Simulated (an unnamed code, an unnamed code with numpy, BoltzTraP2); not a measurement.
Below: the hole mobility against temperature of InP, space group F-43m.

Computed with the unnamed code with numpy post-processing: DFT LDA, scalar-relativistic, plane waves, PAW. Settings: masses from DFT LDA, scalar-relativistic, plane waves, PAW, coupling from DFT LDA, scalar-relativistic, plane waves, PAW, ε∞ 11.996, ε static 14.82, LO energy 40.9 meV, effective (Hellwarth-Biaggio B), longitudinal modulus 113.6 GPa, potential reference deepest semicore band, electron DOS mass 0.0389 m_e, one valley and band, electron conductivity mass 0.0389 m_e, electron valleys or bands 1, electron deformation potential 8.05 eV (0.5 at least), hole DOS mass 0.644 m_e, one valley and band, hole conductivity mass 0.459 m_e, hole valleys or bands 3, hole deformation potential 6.04 eV (0.5 at least). The relaxation-time mobilities include in-scattering, computed again from the inputs after a first pass without it. The continuum model cannot tell whether a carrier traps itself on a few atoms, as holes do in many halides and oxides. Two models stand side by side: the polaron model dresses the carrier and counts polar modes alone, while the relaxation-time model keeps the bare mass and adds acoustic and impurity scattering, so their mobilities need not agree. Hellwarth's formula also reads low where kT is well under the phonon energy, by about 3kT/2ħω.

The database entry behind the starting cell differs from later determinations by our own check (0.1 to 0.3 % short, probably kX units), so it need not match the best structure at ambient conditions.

Models at n = N_ionised = 1e16 cm^-3; no intervalley or optical deformation scattering. The hole mobility by temperature; values in cm²/Vs:

```
temperature (K)  Hellwarth polaron  acoustic  polar optical  impurity  total
            100               4010      4170          17600     20300   2250
            150               1130      2270           3180     32900   1090
            200                618      1470           1260     46800    606
            300                340       802            482     77800    288
            400                249       521            302     1.1e5    186
            500                205       373            232     1.5e5    139
            700                159       225            174     2.3e5     93
```

Question: Describe the result.

More phonons scatter more, so the phonon-limited mobility falls as the temperature rises. The hole mobility is 340 cm²/Vs at 300 K (Hellwarth polaron); 802 cm²/Vs at 300 K (acoustic), going as T^-1.5 above 200 K; 482 cm²/Vs at 300 K (polar optical).

Wall times in the study that this comes from, which may hold more runs than are used here (InP, 2 atoms), all on 4 threads of Intel Xeon Platinum 8259CL at 2.50GHz (Skylake/Cascade Lake), shared host:

| program | run | level | k-mesh | cutoff | dense mesh | runs | wall time |
| --- | --- | --- | --- | --- | --- | --- | --- |
| unnamed code | SCF | LDA | 6×6×6 to 10×10×10 | 420 eV | – | 3 | 0.82 to 9.7 s each |
| unnamed code | SCF, dense-mesh levels and bands, from a saved state | LDA | 10×10×10 | 420 eV | 20×20×20 | 1 | 4.3 s |
| unnamed code | SCF and states at listed k-points, from a saved state | LDA | 10×10×10 | 420 eV | – | 1 | 2.9 s |
| BoltzTraP2 | BoltzTraP2 interpolation and integration | LDA | – | – | 20×20×20 | 1 | 12 s |
| unnamed code | SCF and states at listed k-points | LDA | 8×8×8 | 420 eV | – | 4 | 1.1 to 1.9 s each |
| unnamed code | relaxation of atoms and states at listed k-points | LDA | 8×8×8 | 420 eV | – | 2 | 4 s each |
| unnamed code | DFPT phonons | LDA | 10×10×10 | 420 eV | – | 1 | 26 s |
| unnamed code | SCF | PBE, spin-orbit | 10×10×10 | 420 eV | – | 1 | 7.4 s |
| unnamed code | SCF, dense-mesh levels and bands, from a saved state | PBE, spin-orbit | 10×10×10 | 420 eV | 18×18×18 | 1 | 24 s |
| unnamed code | SCF and states at listed k-points, from a saved state | PBE, spin-orbit | 10×10×10 | 420 eV | – | 1 | 19 s |
| BoltzTraP2 | BoltzTraP2 interpolation and integration | PBE, spin-orbit | – | – | 18×18×18 | 1 | 12 s |
| unnamed code | SCF | BLYP | 10×10×10 | 420 eV | – | 1 | 2.2 s |
| unnamed code | SCF (altered settings) | BLYP | 10×10×10 | 420 eV | – | 1 | 1.4 s |
| unnamed code | SCF, dense-mesh levels and bands, from a saved state | BLYP | 10×10×10 | 420 eV | 20×20×20 | 1 | 6.6 s |
| unnamed code | SCF and states at listed k-points, from a saved state | BLYP | 10×10×10 | 420 eV | – | 1 | 4.6 s |
| BoltzTraP2 | BoltzTraP2 interpolation and integration | BLYP | – | – | 20×20×20 | 1 | 13 s |
| unnamed code | SCF | – | 10×10×10 | 500 eV | – | 1 | 4.4 s |
| unnamed code | SCF, dense-mesh levels and bands, from a saved state | – | 10×10×10 | 500 eV | 18×18×18 | 1 | 11 s |
| unnamed code | SCF and states at listed k-points, from a saved state | – | 10×10×10 | 500 eV | – | 1 | 11 s |
| BoltzTraP2 | BoltzTraP2 interpolation and integration | – | – | – | 18×18×18 | 1 | 12 s |
| unnamed code | SCF | r2SCAN | 10×10×10 | 500 eV | – | 1 | 4.2 s |
| unnamed code | SCF, dense-mesh levels and bands, from a saved state | r2SCAN | 10×10×10 | 500 eV | 18×18×18 | 1 | 12 s |
| unnamed code | SCF and states at listed k-points, from a saved state | r2SCAN | 10×10×10 | 500 eV | – | 1 | 12 s |
| BoltzTraP2 | BoltzTraP2 interpolation and integration | r2SCAN | – | – | 18×18×18 | 1 | 11 s |
| unnamed code | SCF | PBE | 10×10×10 | 420 eV | – | 1 | 2 s |
| unnamed code | SCF, dense-mesh levels and bands, from a saved state | PBE | 10×10×10 | 420 eV | 20×20×20 | 1 | 6.8 s |
| unnamed code | SCF and states at listed k-points, from a saved state | PBE | 10×10×10 | 420 eV | – | 1 | 4.5 s |
| BoltzTraP2 | BoltzTraP2 interpolation and integration | PBE | – | – | 20×20×20 | 1 | 18 s |
| unnamed code | SCF | PBEsol | 10×10×10 | 420 eV | – | 1 | 1.6 s |
| unnamed code | SCF, dense-mesh levels and bands, from a saved state | PBEsol | 10×10×10 | 420 eV | 20×20×20 | 1 | 6.4 s |
| unnamed code | SCF and states at listed k-points, from a saved state | PBEsol | 10×10×10 | 420 eV | – | 1 | 4.5 s |
| BoltzTraP2 | BoltzTraP2 interpolation and integration | PBEsol | – | – | 20×20×20 | 1 | 12 s |

[Launcher and loader lines and one remark on files are left out of these logs.]

[Logs are printed without paths, hosts, clocks, repeated set-up lines and the standing remarks that a program may print on its own settings, such as how far it seeks lower states.]

[Hosts, paths, dates, database ids (printed as entryN), source tags and the programs' standing remarks are cut or masked in the printed files.]
